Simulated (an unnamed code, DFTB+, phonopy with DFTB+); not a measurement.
# CSO (R3m): a ladder of cost for phonons, part 2 of 4

Aim: how near do cheap force models come to DFT for the phonons of CSO (R3m)?

unnamed code; DFT LDA, scalar-relativistic, plane waves, PAW (first level; the others are named where they enter).

So far. Step 2 (A probe with smearing): A gap of 4.8 eV opens on this mesh, so the crystal is taken as an insulator; the start stands at -2.3 GPa. Step 5 (Tight relaxation): The pressure is down to 0.002 GPa, small enough for phonons.

**6. Linear response in the unnamed code**

Linear response needs no supercell and no finite shift, so it serves as the reference. The response to a field is asked too, for the Born charges and infrared strengths. Its interpolated bands hold the LO-TO term, so only solved modes are compared with the displaced cells.

Input file input.yaml:

```yaml
crystal:
  lattice:
    - [2.88318536, 1.6646078437, 1.8808716439]
    - [-2.88318536, 1.6646078437, 1.8808716439]
    - [0.0, -3.3292156874, 1.8808716439]
  atoms:
    - { symbol: C, position: [0.7999781202, 0.7999781202, 0.7999781202] }
    - { symbol: S, position: [0.5243832351, 0.5243832351, 0.5243832351] }
    - { symbol: O, position: [1.0058386448, 1.0058386448, 1.0058386448] }
kpoints:
  mp_grid: { grid: [6, 6, 6] }
hamiltonian:
  xc: lda
scf:
  occupations: { method: fixed }
output:
  eigenvalues: true
phonons:
  method: dfpt
  dielectric: true
  rigid_motions: translations
  qmesh: [3, 3, 3]
  temperatures: { t_max: 1000, t_step: 50 }
  qpath:
    path:
      - [[0.0, 0.0, 0.0], [0.5, 0.0, 0.0], [0.5, -0.5, 0.5], [0.37945274, -0.62054726, 0.37945274]]
      - [[0.37945274, 0.37945274, 0.37945274], [0.0, 0.0, 0.0], [0.5, -0.5, 0.0]]
    npoints: 12
```

On the command line:

```console
$ dft run input.yaml --threads 2 --pin off --max-ram 5120MiB --backend cpu --events-out ev --progress --plain --runs-dir out
```

Numbers of over 12 decimals in the logs are rounded to 6 here.

Output:

```text
Warning: phonons: the dynamical matrix that this run interpolates holds no multipole term above the dipole-dipole one, and a site of this crystal is no centre of inversion, so its interpolated transverse optical and acoustic branches and sound speeds can stay off near Gamma, and the density of states and the thermodynamics with them. What a run solves at a wave vector of phonons.qpoints, Gamma apart, where the deck admits one, is free of this, and under fd what a larger phonons.supercell samples
[...]
Crystal: 3 atoms, lattice volume = 54.162 Å³
Basis set: ecut = 420 eV, 1081 PW (Γ), exchange–correlation on 54×54×54 points (8 copies of the dense FFT grid, shifted against one another)
Bands: 12, of which v1, the nominal top of the filled ones, is band 8 counted from 1 (7 counted from 0)
Symmetry: 6 space group operations
k-points: 68 of 216 (irreducible under 2 space group operations, time reversal used)
[...]
SCF iter   1: F=—  HF=-1666.318880 eV  |F-HF|=—  |Δ(HF+E_count)|=         —  Δρ=9.93e-3  dr2=5.99e-2  ethr=1.77e-3  ⟨swp⟩=5.0  Hψ=4841  notcnv=0  defer=136
[...]
SCF iter   9: F=-1666.303792 eV  HF=-1666.303792 eV  |F-HF|=2.96e-12  |Δ(HF+E_count)|=  1.46e-10  Δρ=1.77e-7  dr2=8.38e-12  ethr=1.00e-12  ⟨swp⟩=8.7  Hψ=5370  notcnv=0
SCF 1 converged in 9 iterations: F = -1666.303792 eV  dr2 = 8.38e-12
[...]
NSCF: frozen V_eff on 2 k-points
DFPT response loops at Γ: preconditioner auto → none (the input reference at scf.mixing.eps_inf says where Resta's filter doesn't serve); β = 0.50; Broyden in place of MSR1
── the response to a field inside a basis, on 6×6×6 k-points: an SCF that follows is theirs, and a resumed run solves both again ──
Bands: 9, of which v1, the nominal top of the filled ones, is band 8 counted from 1 (7 counted from 0)
k-points: 28 of 216 (time reversal used)
[...]
Eigensolver: Dense (28 Hₖ)
SCF iter   1: F=—  HF=-1666.310722 eV  |F-HF|=—  |Δ(HF+E_count)|=         —  Δρ=6.25e-4  dr2=3.21e-5  ethr=1.00e-1
[...]
SCF iter   4: F=-1666.310718 eV  HF=-1666.310718 eV  |F-HF|=1.96e-8  |Δ(HF+E_count)|=   2.98e-6  Δρ=2.40e-5  dr2=9.31e-8  ethr=9.24e-8
SCF 1 converged in 4 iterations: F = -1666.310718 eV  dr2 = 9.31e-8
[...]
SCF converged after 9 iterations
Free energy (F): -1666.303792 eV
[...]
Internal energy: -1666.303792 eV  (E = F + TS)
E sigma→0 (E₀):  -1666.303792 eV
Fermi energy:    0.570088 eV
[...]
--- Band table (eV; the first three rows and the last of 68) ---
  k-point 0: bands = [... 4 lower, -3.8480, -3.3824, 0.2323, 0.2323, 4.8582, 4.8582, 6.2311, 9.4714]
  k-point 1: bands = [... 4 lower, -3.8539, -3.5304, 0.0385, 0.3135, 4.9050, 5.1169, 6.8814, 9.4211]
  k-point 2: bands = [... 4 lower, -3.8651, -3.7933, -0.2960, 0.4822, 4.9992, 5.7254, 8.1872, 9.3800]
  k-point 67: bands = [... 4 lower, -4.5980, -4.3749, -0.5991, -0.5991, 6.3868, 6.3868, 7.6824, 10.5162]
--- Phonons (Γ-DFPT): 6 representative perturbations + reference, on 68 of 216 k-points (Σ response iterations 18) ---
  k mesh reduced under 2 symmetry operations, with k and −k counted as one. Each operation leaves every solved perturbation unchanged. A smaller set is not considered because the run solves the response to a homogeneous field
  ASR residual: 1.427e-4 → 0.000e0 eV/Å²; symmetrization residual: 7.261e-6 eV/Å²
  ASR residual per site (eV/Å²): 1.43e-4 4.46e-5 1.33e-4
  Γ frequencies (cm⁻¹): 0.00 0.00 0.00 113.46 113.46 494.29 494.29 882.91 2028.04
  ε∞ (high-frequency dielectric tensor):
        2.454737     0.000000     0.000000
       -0.000000     2.454737    -0.000000
        0.000000     0.000000     3.984919
  ε⁰ (static dielectric tensor: ions relaxed, cell fixed):
        2.672245     0.000000     0.000000
        0.000000     2.672245    -0.000000
        0.000000     0.000000     4.349489
  ε⁰ − ε∞ (ionic part):
        0.217509     0.000000     0.000000
        0.000000     0.217509    -0.000000
        0.000000    -0.000000     0.364569
  softest optical mode at Γ: 113.46 cm⁻¹; the repairs (sum rule, projections) moved no ω² at Γ by more than (2.17 cm⁻¹)²
  Born effective charges Z* (e; rows j = field, columns β = displacement):
    site 0:
         0.20831    0.00000    0.00000
         0.00000    0.20831    0.00000
         0.00000   -0.00000    3.71029
    site 1:
         0.08116    0.00000   -0.00000
        -0.00000    0.08116   -0.00000
        -0.00000   -0.00000   -0.98498
    site 2:
        -0.28948   -0.00000   -0.00000
        -0.00000   -0.28948    0.00000
        -0.00000    0.00000   -2.72531
  Z* charge neutrality: 2.766e-3 e pre-enforcement
  solved inside a basis spanned on kpoints, on 6×6×6 k-points, its susceptibility summed on 10×10×10: ε∞ is read to err by 9.7e-3, Z* by 1.4e-2 e (field_mesh: kpoints solves on kpoints); Z* is corrected for what the basis lacks
  optical modes at Γ without the LO–TO term, one row a degenerate level:
      ω (cm⁻¹)  modes    IR ((D/Å)²/amu)
        113.46      2             0.1269
        494.29      2             0.2910
        882.91      1             0.0530
       2028.04      1            37.7977
  optical modes at Γ + LO–TO along q̂ = [1.0000, 0.0000, 0.0000]:
      ω (cm⁻¹)  modes    IR ((D/Å)²/amu)
        113.46      1             0.0634
        117.82      1             0.0622
        494.29      1             0.1455
        496.65      1             0.1468
        882.91      1             0.0530
       2028.04      1            37.7977
  optical modes at Γ + LO–TO along q̂ = [0.0000, 1.0000, 0.0000]:
      ω (cm⁻¹)  modes    IR ((D/Å)²/amu)
        113.46      1             0.0634
        117.82      1             0.0622
        494.29      1             0.1455
        496.65      1             0.1468
        882.91      1             0.0530
       2028.04      1            37.7977
  optical modes at Γ + LO–TO along q̂ = [0.0000, 0.0000, 1.0000]:
      ω (cm⁻¹)  modes    IR ((D/Å)²/amu)
        113.46      2             0.1269
        494.29      2             0.2910
        883.17      1             0.0429
       2118.14      1            37.8078
--- Phonons (arbitrary-q DFPT): 6 irreducible q on the 3×3×3 mesh ---
  q = [0.0000, 0.0000, 0.0000] (star 1, of the zone-centre solve; hermiticity 5.70e-8, symmetrization 3.70e-8): -0.00 0.00 0.00 113.46 113.46 494.29 494.29 882.91 2028.04
  q = [0.0000, 0.0000, 0.3333] (star 6, 9 solved perturbations on 126 of 216 k-point pairs; hermiticity 5.71e-8, symmetrization 2.06e-15): 39.60 57.01 89.49 99.13 107.70 490.38 498.72 881.81 2074.68
  q = [0.0000, 0.3333, 0.3333] (star 6, 6 solved perturbations in 1026 linear systems a pass and spin channel, the states on 216 of 216 k-point pairs; hermiticity 5.20e-8, symmetrization 8.47e-13): 43.30 63.43 85.55 106.28 107.40 491.68 492.52 882.51 2078.99
[...]
sum rule: each row above includes the acoustic sum rule's correction from the zone centre's row sums; it moved no ω² by more than (1.80 cm⁻¹)²
  mesh force constants: q→R imaginary residual 1.27e-16; ASR residual 1.427e-4 → 0.000e0 eV/Å²; symmetrization residual 1.137e-13 eV/Å²
  interpolated dispersion: 63 rows × 9 modes
  density of states and harmonic sums: on the 18×18×18 q-mesh, interpolated from the force constants of a 3×3×3 supercell (with the dipole–dipole term)
  largest difference from the sums on the solved wave vectors: F 3.39e-2 eV, S 4.35e-5 and C_V 9.47e-6 eV/K
  zero-point energy: 0.268086 eV/cell   skipped modes (ω ≤ 0): 4, of them read as no rigid motion or as one in doubt: 1 (5.144e-4 modes/cell left out, lowest -10.39 cm⁻¹)   left out of the sums: 1.14e-4 of the cell's modes: C_V's classical limit lies that fraction below 3 k_B per atom; for a crystal, a wire or a layer, F and S can be off by more, and a phonons.interpolated_qmesh denser along its periods is the remedy for the sampling
```

Wall time 1.8 min (2 threads of Intel Xeon Platinum 8488C (Sapphire Rapids), shared host); peak memory 0.7 GiB; 3.4 min of CPU time.

Numbers from this step:

- sum-rule residual before enforcement: 1.43e-4 eV/Å²
- miss of the charge sum rule: 0.002766 e
- estimated error of the dielectric tensor: 0.009743
- estimated error of the Born charges: 0.01376 e
- lowest frequency on the path: -10.39 cm⁻¹
- share of modes beyond 3i cm⁻¹ on the dense interpolated mesh: 2.00e-4
- highest optical zone-centre mode (no LO-TO term): 2028 cm⁻¹
- lowest optical zone-centre mode: 113.5 cm⁻¹
- mean high-frequency dielectric constant: 2.965
- largest Born charge in size (third of the trace): 1.376 e
- mean static dielectric constant: 3.231
- highest mode moved by the LO-TO term: 2118 cm⁻¹
- lowest mode on the q mesh (acoustic ones at the zone centre apart): 38.37 cm⁻¹

Frequencies (cm⁻¹) at each irreducible wavevector; negative means imaginary. Frequencies by wavevector:

```tsv
q (fractions)	star	mode 1	mode 2	mode 3	mode 4	mode 5	mode 6	mode 7	mode 8	mode 9
0 0 0	1	0	0	0	113.5	113.5	494.3	494.3	882.9	2028
0 0 0.3333	6	39.6	57.01	89.49	99.13	107.7	490.4	498.7	881.8	2075
0 0.3333 0.3333	6	43.3	63.43	85.55	106.3	107.4	491.7	492.5	882.5	2079
0 0.3333 -0.3333	6	38.37	47.42	81.05	91.11	109.2	491.1	494.3	884.1	2055
0.3333 0.3333 0.3333	2	56.14	66.84	66.84	101.4	101.4	491.1	491.1	884.7	2070
0.3333 0.3333 -0.3333	6	49.47	61.35	91.45	102.5	104.9	493.6	496.3	881.8	2053
```

No LO-TO term; unit eigenvectors of the mass-weighted matrix. Modes at Γ, with each element's share of the kinetic energy:

```tsv
mode	frequency (cm⁻¹)	C %	S %	O %
1	0.0	20	53	27
2	0.0	20	53	27
3	0.0	20	53	27
4	113.5	3	41	56
5	113.5	3	41	56
6	494.3	77	6	17
7	494.3	77	6	17
8	882.9	12	45	42
9	2028.0	68	1	31
```

Displacements in mode 5 (113.5 cm⁻¹), the largest set to 1:
```
C1   0.00  0.28  0.00
S2   0.00 -0.60  0.00
O3   0.00  1.00  0.00
```

Displacements in mode 9 (2028.0 cm⁻¹), the largest set to 1:
```
C1   0.00  0.00  1.00
S2   0.00  0.00 -0.08
O3   0.00  0.00 -0.59
```

Transverse modes. Infrared lines, with heights relative to the strongest:

```tsv
position (cm⁻¹)	label	IR intensity ((D/Å)²/amu), degenerate modes summed, relative
114	E	0.3
494	E	0.8
883	A1	0.1
2028	A1	100
```

The lowest mode on the 3×3×3 mesh, acoustic ones at Γ apart, lies at 38 cm⁻¹. Between the solved points the interpolation dips to 10i cm⁻¹, which a larger supercell would have to confirm.

**7. Relaxing the atoms, DFTB+ GFN1-xTB**

The cell is kept, and the atoms are brought to rest at this level, so that the force constants belong to its own geometry. Extended tight binding keeps a minimal basis and fitted matrix elements, to save cost against DFT; its parameters were fitted to molecules.

This step: GFN1-xTB tight binding, periodic (DFTB+ 25.1).

Input file relax.py:

```python
import os
import numpy as np
from ase.io import read, write
from ase.units import Rydberg
from ase.calculators.dftb import Dftb
from ase.constraints import FixSymmetry
from ase.optimize import BFGS

def calculator(label):
    return Dftb(label=label, directory=label, kpts={'size': (6, 6, 6), 'gamma': True}, Hamiltonian_='xTB', Hamiltonian_Method='GFN1-xTB', Hamiltonian_SCCTolerance=1e-8, Hamiltonian_MaxSCCIterations=200, Hamiltonian_Filling='Fermi { Temperature [K] = 300 }', Hamiltonian_Mixer='Broyden { MixingParameter = 0.1 }')

atoms = read('POSCAR')
atoms.set_constraint(FixSymmetry(atoms))
atoms.calc = calculator('relax')
opt = BFGS(atoms, trajectory='relax.traj')
if not opt.run(fmax=0.002, steps=60):
    raise RuntimeError('relaxation not converged')
print('cell', atoms.cell.cellpar().round(4), 'volume per atom', round(atoms.get_volume() / len(atoms), 4))
atoms.set_constraint()
if not os.environ.get('OMPI_COMM_WORLD_RANK', '0').strip('0'):
    write('POSCAR_relaxed', atoms, format='vasp', direct=True, parallel=False)
```

Input file POSCAR:

```
C  S  O 
 1.0000000000000000
     2.8831853599592008    1.6646078437148373    1.8808716438937589
    -2.8831853599592008    1.6646078437148373    1.8808716438937589
    -0.0000000000000000   -3.3292156873732615    1.8808716439436857
 C   S   O  
   1   1   1
Direct
  0.7999781201938131  0.7999781201938132  0.7999781201938133
  0.5243832351421662  0.5243832351421662  0.5243832351421663
  1.0058386447640209  1.0058386447640209  1.0058386447640209
```

On the command line:

```console
$ OMP_NUM_THREADS=2 python relax.py
```

Output:

```text
[clock times left out]
Step          Energy          fmax
BFGS:    0     -285.899486        1.010480
BFGS:    1     -285.897776        1.771021
BFGS:    2     -285.907717        0.364121
BFGS:    3     -285.908381        0.088456
BFGS:    4     -285.908464        0.008871
BFGS:    5     -285.908464        0.000710
cell [ 3.8238  3.8238  3.8238 97.8784 97.8784 97.8784] volume per atom 18.054
```

Relaxation path:

```tsv
step	energy less that of the first step (eV)	largest force (eV/Å)
1	0.0000	1.0105
2	0.0017	1.7710
3	-0.0082	0.3641
4	-0.0089	0.0885
5	-0.0090	0.0089
6	-0.0090	0.0007
```

The atoms that moved most (Å):

```tsv
atom	dx	dy	dz	length
S2	0.000	0.000	0.011	0.011
C1	0.000	0.000	-0.006	0.006
O3	0.000	0.000	-0.005	0.005
```

Final coordinates:

```xyz
3
Lattice="2.8832 1.6646 1.8809 -2.8832 1.6646 1.8809 0.0000 -3.3292 1.8809" Properties=species:S:1:pos:R:3 pbc="T T T"
C     0.0000    0.0000    4.5080
S     0.0000    0.0000    2.9704
O     0.0000    0.0000    5.6701
```

The free energy falls by 3.0 meV an atom, and the optimiser's largest gradient ends at 7.1e-4 eV/Å.

**8. Forces on displaced supercells, DFTB+ GFN1-xTB**

Moving one atom of a 3×3×3 supercell by 0.03 Å and reading all forces gives a row of force constants; symmetry keeps the number of cells small.

Input file forces.py:

```python
import os
import numpy as np
from ase.io import read, write
from ase.units import Rydberg
from ase.calculators.dftb import Dftb
from glob import glob

def calculator(label):
    return Dftb(label=label, directory=label, kpts={'size': (2, 2, 2), 'gamma': True}, Hamiltonian_='xTB', Hamiltonian_Method='GFN1-xTB', Hamiltonian_SCCTolerance=1e-8, Hamiltonian_MaxSCCIterations=200, Hamiltonian_Filling='Fermi { Temperature [K] = 300 }', Hamiltonian_Mixer='Broyden { MixingParameter = 0.1 }')

forces = []
for name in sorted(glob('POSCAR-*')):
    atoms = read(name, format='vasp')
    atoms.calc = calculator(name.replace('POSCAR', 'disp'))
    forces.append(atoms.get_forces())
    print(name, 'energy', round(atoms.get_potential_energy(), 6), 'eV  largest force', round(float(abs(forces[-1]).max()), 5), 'eV/A', flush=True)
np.save('forces.npy', np.array(forces))
```

Input file POSCAR:

```
C  S  O 
 1.0000000000000000
     2.8831853710052391    1.6646078334068006    1.8808716147503239
    -2.8831853710052395    1.6646078334068002    1.8808716147503239
     0.0000000000000000   -3.3292157168136001    1.8808715704993535
 C   S   O  
   1   1   1
Direct
  0.7989166000000002  0.7989166000000001  0.7989166000000000
  0.5264149000000000  0.5264149000000000  0.5264149000000000
  1.0048684999999999  1.0048684999999999  1.0048684999999999
```

Input file displace.py:

```python
import phonopy
from phonopy.interface.calculator import read_crystal_structure, write_supercells_with_displacements
cell, info = read_crystal_structure('POSCAR', interface_mode='vasp')
ph = phonopy.Phonopy(cell, supercell_matrix=[3, 3, 3], primitive_matrix='P')
ph.generate_displacements(distance=0.03)
write_supercells_with_displacements('vasp', ph.supercell, ph.supercells_with_displacements)
ph.save('phonopy_disp.yaml')
print(len(ph.supercells_with_displacements), 'displaced supercells of', len(ph.supercell), 'atoms')
```

On the command line:

```console
$ python displace.py
$ OMP_NUM_THREADS=2 python forces.py
```

Output:

```text
POSCAR-001 energy -7719.509607 eV  largest force 2.28413 eV/A
POSCAR-002 energy -7719.5094 eV  largest force 2.26121 eV/A
POSCAR-003 energy -7719.521237 eV  largest force 0.94274 eV/A
POSCAR-004 energy -7719.521299 eV  largest force 0.88034 eV/A
POSCAR-005 energy -7719.516597 eV  largest force 1.45805 eV/A
POSCAR-006 energy -7719.516666 eV  largest force 1.55243 eV/A
```

The largest force components lie between 0.88 and 2.3 eV/Å.

(Continued in part 3 of 4.)

[Host names and launcher messages were left out of these logs when they were recorded.]

[Logs are printed without paths, hosts, clocks, repeated set-up lines and the standing remarks that a program may print on its own settings, such as how far it seeks lower states.]

[Hosts, paths, dates, database ids (printed as entryN), source tags and the programs' standing remarks are cut or masked in the printed files.]
